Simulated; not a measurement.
**Preparing GaAs (F-43m) as a host crystal**

Before any defect goes in: GaAs (F-43m) at rest, and how it screens a charge.

Calculated with an electronic-structure code; plane-wave PAW DFT, PBEsol; relaxation of the host's cell and atoms; PAW set soft_1, in the first sound run; inputs show where later runs differ.

### Step 1. Starting point

Symmetry: F-43m, No. 216, cubic system. Conventional cell: a = 5.660 Å, b = 5.660 Å, c = 5.660 Å, α = 90.00°, β = 90.00°, γ = 90.00°. Nearest to Ga lie 4 As at 2.45 Å. Nearest to As lie 4 Ga at 2.45 Å. Farther neighbours are not listed.

### Step 2. Host cell relaxation

Lattice and positions are set free, within the symmetry that the program keeps.

Input file cell/input.yaml:

```yaml
crystal:
  lattice:
    - [0.0, 2.83, 2.83]
    - [2.83, 0.0, 2.83]
    - [2.83, 2.83, 0.0]
  atoms:
    - { symbol: Ga, position: [0.0, 0.0, 0.0] }
    - { symbol: As, position: [0.25, 0.25, 0.25] }
basis:
  ecutwfc: 420
  xc_grid: 2
hamiltonian:
  xc: pbesol
  pseudopotentials: { kind: paw, paw: { folder: soft_1 }, xc_functional: pbe }
kpoints:
  mp_grid: { grid: [9, 9, 9] }
scf:
  occupations: { method: fixed }
  max_iter: 100
relax:
  f_tol: 0.005
  max_steps: 60
  cell: {}
output:
  forces: true
  stress: true
checkpoint:
  write: "../cell.run"
  compress: false
  write_wavefunctions: false
  write_every: 100000
```

Run with:

```console
dft run input.yaml --threads 32 --pin off --max-ram 84787MiB --backend cuda --events-out ev --progress --plain --runs-dir out --max-vram 78GiB
```

Numbers of over 12 decimals in the logs are rounded to 6 here.

The program printed:

```text
[... repeated set-up lines and file paths are left out, and long positions are rounded to six places ...]
Engine: dft, aarch64-unknown-linux-gnu
Pseudopotentials: kind: paw
Pseudopotential: Ga, paw, valence charge 13, recommended cutoff 420 eV (normal), soft_1/Ga.paw
Pseudopotential: As, paw, valence charge 15, recommended cutoff 420 eV (normal), soft_1/As.paw
Functional definition: PBEsol
  exchange = pbesol_x
  correlation = pbesol_c
device memory: the entry about to start is reckoned to put 1.0 GiB on a device that reports 182.5 GiB free (of which the cap on the GPU budget leaves the run 78.0 GiB)
GPU FFT provider: cuFFT
GPU libraries: cuBLAS 13.8.1, cuFFT 12.4.0, cuSOLVER 12.3.2
GPU matrix products: emulated (plane waves: as basis.precision tells), large ones in fixed point in workspaces of 1.00 GiB
Crystal: 2 atoms, lattice volume = 45.330 Å³
Basis set: ecut = 420 eV, 893 PW (Γ), exchange–correlation on 54×54×54 points (8 copies of the dense FFT grid, shifted against one another)
Bands: 18, of which v1, the nominal top of the filled ones, is band 14 counted from 1 (13 counted from 0)
Symmetry: 24 space group operations
Space group: F-43m (ITA 216), of the structure as read, at distance tolerance 3.6e-5 Å
k-points: 35 of 729 (time reversal used)
Non-local potential: Ga, projectors of the file, l = 0: 2, l = 1: 2, l = 2: 3, l = 3: 1
Non-local potential: As, projectors of the file, l = 0: 2, l = 1: 2, l = 2: 3, l = 3: 1
PAW form: soft (Blöchl's): semilocal exchange-correlation on the pseudo side does not see the compensation charge
PAW frozen core: Ga, regenerated for the run's functional, and the local potential with it (the file was generated under x = pbe(κ = 0.804, μ = 0.219515), c = pbe(β = 0.066725))
PAW frozen core: As, regenerated for the run's functional, and the local potential with it (the file was generated under x = pbe(κ = 0.804, μ = 0.219515), c = pbe(β = 0.066725))
PAW one-centre angular grid: Ga, 590 points (default); XC on 64 Gauss nodes
PAW one-centre angular grid: As, 590 points (default); XC on 64 Gauss nodes
Initial density: superposition of atomic densities (chi_scale 0.1, normalization cell, long waves kept (reshape's long-wave potential 0.00 eV rms))
Initial wavefunctions: pseudopotential atomic-orbital guess
GPU buffer pool allocated for 19683 grid points (all kernels)
GPU transforms: local potential and band sums: pruned to the plane-wave sphere, on 25×27×27
Functional: x = pbesol(κ = 0.804, μ = 0.123457), c = pbesol(β = 0.046)
SCF iter   1: F=—  HF=-8556.980884 eV  |Δ(HF+E_count)|=         —  Δρ=4.27e-2  dr2=4.64e-1  Hψ=2769
preconditioner: auto → none  [insulator: Δε(μ)=0.472 eV  Ē_g=15.649 eV  n_scr=14 (ndim 8)  ℏωp=23.4 eV  f_vac=0.001  ε∞_Penn≈3.2]
SCF iter   2: F=—  HF=-8556.886973 eV  |Δ(HF+E_count)|=   9.39e-2  Δρ=1.83e-2  dr2=8.24e-2  Hψ=991
SCF iter   3: F=—  HF=-8556.873060 eV  |Δ(HF+E_count)|=   1.39e-2  Δρ=4.72e-3  dr2=6.18e-3  Hψ=1030
SCF iter   4: F=—  HF=-8556.868316 eV  |Δ(HF+E_count)|=   4.74e-3  Δρ=8.27e-4  dr2=1.07e-4  Hψ=1043
SCF iter   5: F=—  HF=-8556.868306 eV  |Δ(HF+E_count)|=   9.99e-6  Δρ=1.67e-4  dr2=1.00e-5  Hψ=1196
SCF iter   6: F=—  HF=-8556.868386 eV  |Δ(HF+E_count)|=   8.05e-5  Δρ=4.49e-5  dr2=9.24e-7  Hψ=1120
SCF iter   7: F=-8556.868386 eV  HF=-8556.868386 eV  |Δ(HF+E_count)|=   2.03e-7  Δρ=9.57e-6  dr2=2.45e-8  Hψ=2536
SCF 1 converged in 7 iterations: F = -8556.868386 eV  dr2 = 2.45e-8
  greatest PAW one-centre occupation: 0.999 electrons in one spin orbital (limit 2), on the As atom at site 1 (counted from 0), in its partial waves of l = 2
relax step   1: F+E_penalty+E_count = -8556.86838622 eV  Δ(F+E_penalty+E_count) = +0.000e0 eV  max|allowed force component| = 3.054e-18 eV/Å  Δτ_max = 0.0000 Å  P = -0.028 GPa  Ω = 45.330 Å³  (7 SCF iters, dr2 threshold 1.00e-7 eV, accepted)
Initial density: handed on by an earlier stage of this run
Initial wavefunctions: pseudopotential atomic-orbital guess (no wavefunctions were taken with the density)
iter 1 solved again at ethr=1.04e-7 eV; its pass at ethr=3.10e-3 eV (dr2=2.91e-5 eV) is discarded
SCF iter   1: F=—  HF=-8556.868304 eV  |Δ(HF+E_count)|=         —  Δρ=9.57e-6  dr2=2.43e-8  Hψ=4223
SCF iter   2: F=—  HF=-8556.868386 eV  |Δ(HF+E_count)|=   8.22e-5  Δρ=5.53e-6  dr2=7.58e-9  Hψ=1123
SCF iter   3: F=—  HF=-8556.868386 eV  |Δ(HF+E_count)|=   8.32e-9  Δρ=2.00e-6  dr2=1.47e-9  Hψ=945
SCF iter   4: F=—  HF=-8556.868386 eV  |Δ(HF+E_count)|=  7.46e-10  Δρ=4.39e-7  dr2=5.70e-11  Hψ=945
SCF iter   5: F=-8556.868386 eV  HF=-8556.868386 eV  |Δ(HF+E_count)|=  4.18e-11  Δρ=7.81e-8  dr2=2.34e-12  Hψ=3522
SCF 2 converged in 5 iterations: F = -8556.868386 eV  dr2 = 2.34e-12
relax step   2: F+E_penalty+E_count = -8556.86838624 eV  Δ(F+E_penalty+E_count) = -1.296e-8 eV  max|allowed force component| = 1.608e-18 eV/Å  Δτ_max = 0.0000 Å  P = -0.028 GPa  Ω = 45.330 Å³  stress off target by 2.79e-2 GPa  SCF on the basis re-selected at this cell (its energy is not comparable with the rows above)  (5 SCF iters)
basis re-selected at this cell: Δ(F+E_penalty+E_count) = -1.296e-8 eV, ΔP = -0.000 GPa vs the last step (what re-selecting the basis moved, of the pressure what is left beyond the Pulay correction that the steps carried, after the strain that the cell walked [...]
SCF converged after 5 iterations
Free energy (F): -8556.868386 eV
Harris-Foulkes:  -8556.868386 eV  (|F-HF|=3.64e-12)
Internal energy: -8556.868386 eV  (E = F + TS)
E sigma→0 (E₀):  -8556.868386 eV
Fermi energy:    7.747439 eV
--- Per-component energies (eV) ---
  E_band       = -324.586839
  E_kinetic    = 209.813191
  E_local      = -3665.109942  (includes V_loc(G=0)·N_el)
  E_nonlocal   = -484.107492
  E_hartree    = 2132.439751
  E_xc         = -132.888089
  E_vxc        = -129.887078  (∫ρ·V_xc dr)
  E_paw        = -3923.121062  (= ΣΔE_a)
  E_vpaw       = -520.174779  (= ΣTr[D̂ρ^β])
  E_aug_tail   = -0.000251  (compensation charges beyond the density's cutoff)
  E_ewald      = -2695.723902
  E_core_change = 1.829409  (= ΣΔE_core)
  E_smearing   = -0.000000  (= −TS)
  E_closure    = -0.000000  (closes the sum)
  Σ components = -8556.868386   (vs F -8556.868386, Δ=0.00e0)
--- Forces (eV/Å), atoms counted from 1 ---
  atom   1  Ga    -0.00000000     0.00000000     0.00000000
  atom   2  As    -0.00000000    -0.00000000     0.00000000
  max |Σ_I F_I| component: 2.26e-17 eV/Å
--- Stress (GPa, compression-positive) ---
       -0.027879       0.000000      -0.000000
        0.000000      -0.027879       0.000000
       -0.000000       0.000000      -0.027879
  P = ⅓ Tr σ = -0.0279 GPa (-0.279 kbar)
--- Band table (eV; the first three rows and the last of 35) ---
  k-point 0: bands = ["-27.4262", "-27.4262", "-27.4262", "-27.4168", "-27.4168", "-7.0292", "-7.0292", "-7.0292", "-6.9509", "-6.9509", [... rest cut ...]
  k-point 1: bands = ["-27.4262", "-27.4261", "-27.4261", "-27.4168", "-27.4168", "-7.0402", "-7.0263", "-7.0263", "-6.9511", "-6.9511", [... rest cut ...]
--- Relaxed structure (1 steps of the walk, 1 accepted, 1 SCFs on fresh bases) ---
  F+E_penalty+E_count = -8556.86838624 eV   max|allowed force component| = 1.608e-18 eV/Å   (the final SCF, on the basis selected at the relaxed cell)
  cell:  # Å, volume = 45.3304 Å³
    - [0.0, 2.83, 2.83]
    - [2.83, 0.0, 2.83]
    - [2.83, 2.83, 0.0]
  atoms:
    - { symbol: Ga, position: [0.0, 0.0, 0.0] }
    - { symbol: As, position: [0.250000, 0.250000, 0.250000] }
```

The job ended after 1.1 s (1 × NVIDIA GB200 with 32 threads of Arm Neoverse V2, shared host; peak memory 1 GiB; 3.3 s of CPU time).

Little changed from the start: no atom moved by 0.005 Å and no cell edge by 0.1 %.

This step gave:

| Item | Value |
| --- | --- |
| pressure | -0.02788 GPa |

### Step 3. Dielectric tensors of the host

The response to a uniform electric field gives the electronic dielectric tensor.

This step: plane-wave PAW DFPT, PBEsol; dielectric tensors, Born charges and zone-centre modes of the host; PAW set soft_1.

Input file eps/input.yaml:

```yaml
crystal:
  lattice:
    - [0.0, 2.83, 2.83]
    - [2.83, 0.0, 2.83]
    - [2.83, 2.83, 0.0]
  atoms:
    - { symbol: Ga, position: [0.0, 0.0, 0.0] }
    - { symbol: As, position: [0.25, 0.25, 0.25] }
basis:
  ecutwfc: 420
hamiltonian:
  xc: pbesol
  pseudopotentials: { kind: paw, paw: { folder: soft_1 }, xc_functional: pbe }
kpoints:
  mp_grid: { grid: [7, 7, 7] }
scf:
  occupations: { method: fixed }
  max_iter: 100
phonons:
  method: dfpt
  dielectric: true
  rigid_motions: translations
```

The program printed:

```text
[...]
Crystal: 2 atoms, lattice volume = 45.330 Å³
Basis set: ecut = 420 eV, 893 PW (Γ), exchange–correlation on 54×54×54 points (8 copies of the dense FFT grid, shifted against one another)
Bands: 18, of which v1, the nominal top of the filled ones, is band 14 counted from 1 (13 counted from 0)
Symmetry: 24 space group operations
k-points: 64 of 343 (irreducible under 4 space group operations, time reversal used)
[...]
SCF iter   1: F=—  HF=-8556.972668 eV  |Δ(HF+E_count)|=         —  Δρ=4.29e-2  dr2=4.68e-1  Hψ=5069
[...]
SCF iter   2: F=—  HF=-8556.878088 eV  |Δ(HF+E_count)|=   9.46e-2  Δρ=1.84e-2  dr2=8.33e-2  Hψ=1812
[...]
SCF iter   9: F=-8556.859407 eV  HF=-8556.859407 eV  |Δ(HF+E_count)|=  1.67e-10  Δρ=3.69e-7  dr2=4.40e-11  Hψ=7189
SCF 1 converged in 9 iterations: F = -8556.859407 eV  dr2 = 4.40e-11
[...]
the response reads at least the filled bands of the reference SCF and the lowest empty band at each k-point, and that SCF's band table does not vouch for those bands. The notice of the band table in this run's record says why
[...]
NSCF: frozen V_eff on 1 k-points
[...]
DFPT response loops at Γ: preconditioner auto → none (the input reference at scf.mixing.eps_inf says where Resta's filter doesn't serve); β = 0.50; Broyden in place of MSR1
── the response to a field inside a basis, on 10×10×10 k-points: an SCF that follows is theirs, and a resumed run solves both again ──
[...]
Bands: 15, of which v1, the nominal top of the filled ones, is band 14 counted from 1 (13 counted from 0)
k-points: 110
[...]
Eigensolver: Dense (110 Hₖ)
SCF iter   1: F=—  HF=-8556.869599 eV  |Δ(HF+E_count)|=         —  Δρ=3.26e-4  dr2=6.69e-5
[...]
SCF iter   4: F=-8556.869580 eV  HF=-8556.869580 eV  |Δ(HF+E_count)|=   2.17e-8  Δρ=1.37e-5  dr2=6.21e-8
SCF 1 converged in 4 iterations: F = -8556.869580 eV  dr2 = 6.21e-8
[...]
WARN: field response: ε∞ stands inside a basis, on 10×10×10 points; [...]
SCF converged after 9 iterations
Free energy (F): -8556.859407 eV
[...]
Internal energy: -8556.859407 eV  (E = F + TS)
E sigma→0 (E₀):  -8556.859407 eV
Fermi energy:    7.751183 eV
[...]
--- Band table (eV; the first three rows and the last of 64) ---
[...]
--- Phonons (Γ-DFPT): 2 representative perturbations + reference, on 64 of 343 k-points (Σ response iterations 10) ---
  k mesh reduced under 4 symmetry operations, with k and −k counted as one. Each operation leaves every solved perturbation unchanged. A smaller set is not considered because the run solves the response to a homogeneous field
  ASR residual: 1.472e-4 → 0.000e0 eV/Å²; symmetrization residual: 2.661e-6 eV/Å²
  ASR residual per site (eV/Å²): 1.47e-4 7.19e-5
  Γ frequencies (cm⁻¹): 0.00 0.00 0.00 262.78 262.78 262.78
  ε∞ (high-frequency dielectric tensor):
       14.256895    -0.000000     0.000000
       -0.000000    14.256895     0.000000
        0.000000     0.000000    14.256895
  ε⁰ (static dielectric tensor: ions relaxed, cell fixed):
       16.208466    -0.000000     0.000000
       -0.000000    16.208466     0.000000
        0.000000     0.000000    16.208466
  ε⁰ − ε∞ (ionic part):
        1.951571    -0.000000    -0.000000
       -0.000000     1.951571     0.000000
       -0.000000     0.000000     1.951571
  softest optical mode at Γ: 262.78 cm⁻¹; the repairs (sum rule, projections) moved no ω² at Γ by more than (0.80 cm⁻¹)²
  Born effective charges Z* (e; rows j = field, columns β = displacement):
    site 0:
         2.11745   -0.00000   -0.00000
         0.00000    2.11745    0.00000
        -0.00000    0.00000    2.11745
    site 1:
        -2.11745    0.00000    0.00000
        -0.00000   -2.11745   -0.00000
         0.00000   -0.00000   -2.11745
  Z* charge neutrality: 9.154e-5 e pre-enforcement
  solved inside a basis spanned on kpoints, on 10×10×10 k-points transformed towards the longest dipole: ε∞ is read to err by 4.1e-2, Z* by 1.6e-2 e (field_mesh: kpoints solves on kpoints); Z* is corrected for what the basis lacks
  optical modes at Γ without the LO–TO term, one row a degenerate level:
      ω (cm⁻¹)  modes    IR ((D/Å)²/amu)
        262.78      3             8.5927
  optical modes at Γ + LO–TO along q̂ = [1.0000, 0.0000, 0.0000]:
      ω (cm⁻¹)  modes    IR ((D/Å)²/amu)
        262.78      2             5.7285
        280.19      1             2.8642
  optical modes at Γ + LO–TO along q̂ = [0.0000, 1.0000, 0.0000]:
      ω (cm⁻¹)  modes    IR ((D/Å)²/amu)
        262.78      2             5.7285
        280.19      1             2.8642
  optical modes at Γ + LO–TO along q̂ = [0.0000, 0.0000, 1.0000]:
      ω (cm⁻¹)  modes    IR ((D/Å)²/amu)
        262.78      2             5.7285
        280.19      1             2.8642
```

Elapsed: 6.4 s, on 1 × NVIDIA GB200 with 32 threads; peak memory 1.4 GiB; 51 s of CPU time.

In the SCF lines HF is the Harris–Foulkes energy and dr2 the Hartree energy of the density residual, in eV; the loop may stop once dr2 is under the threshold and the program's other checks hold. Hψ counts applications of the Hamiltonian.

Electronic dielectric tensor:

```
14.26  0.00  0.00
 0.00 14.26  0.00
 0.00  0.00 14.26
```

Static dielectric tensor:

```
16.21  0.00  0.00
 0.00 16.21  0.00
 0.00  0.00 16.21
```

The electronic dielectric tensor is isotropic, 14.26. The static dielectric tensor is isotropic, 16.21.

### Step 4. Host on a dense mesh

This step: plane-wave PAW DFT, PBEsol; single point of the defect-free host, a test of the k-point sampling; PAW set soft_1.

Input file dense/input.yaml:

```yaml
crystal:
  lattice:
    - [0.0, 2.83, 2.83]
    - [2.83, 0.0, 2.83]
    - [2.83, 2.83, 0.0]
  atoms:
    - { symbol: Ga, position: [0.0, 0.0, 0.0] }
    - { symbol: As, position: [0.25, 0.25, 0.25] }
basis:
  ecutwfc: 420
  xc_grid: 2
hamiltonian:
  xc: pbesol
  pseudopotentials: { kind: paw, paw: { folder: soft_1 }, xc_functional: pbe }
kpoints:
  mp_grid: { grid: [9, 9, 9] }
scf:
  occupations: { method: fermi_dirac, width: 0.01 }
  max_iter: 100
  lower_state_search: "off"
checkpoint:
  write: "../dense.run"
  compress: false
  write_wavefunctions: false
  write_every: 100000
```

The program printed:

```text
[...]
GPU FFT provider: cuFFT
GPU libraries: cuBLAS 13.8.1, cuFFT 12.4.0, cuSOLVER 12.3.2
[...]
Crystal: 2 atoms, lattice volume = 45.330 Å³
Basis set: ecut = 420 eV, 893 PW (Γ), exchange–correlation on 54×54×54 points (8 copies of the dense FFT grid, shifted against one another)
Bands: 18, of which v1, the nominal top of the filled ones, is band 14 counted from 1 (13 counted from 0)
Symmetry: 24 space group operations
[...]
k-points: 35 of 729 (time reversal used)
[...]
GPU buffer pool allocated for 19683 grid points (all kernels)
[...]
SCF iter   1: F=—  HF=-8556.980884 eV  |Δ(HF+E_count)|=         —  Δρ=4.26e-2  dr2=4.61e-1  Hψ=2993
[...]
SCF iter   7: F=-8556.868386 eV  HF=-8556.868386 eV  |Δ(HF+E_count)|=   1.28e-7  Δρ=9.99e-6  dr2=2.34e-8  Hψ=1761
SCF 1 converged in 7 iterations: F = -8556.868386 eV  dr2 = 2.34e-8
[...]
SCF converged after 7 iterations
Free energy (F): -8556.868386 eV
[...]
Internal energy: -8556.868386 eV  (E = F + TS)
E sigma→0 (E₀):  -8556.868386 eV
Fermi energy:    7.962916 eV
[...]
```

Wall time 1.1 s (1 × NVIDIA GB200 with 32 threads); peak memory 0.97 GiB; 2.1 s of CPU time.

(Part 1 of 2 ends here.)

[Logs are printed without paths, hosts, clocks, repeated set-up lines and the standing remarks that a program may print on its own settings, such as how far it seeks lower states.]

[Hosts, paths, dates, database ids (printed as entryN), source tags and the programs' standing remarks are cut or masked in the printed files.]

[Runs of the host that timed out are not shown.]

[For some hosts the program warned that the k-mesh of the response run may be too coarse for force constants and the static dielectric constant; such warnings are not always shown.]
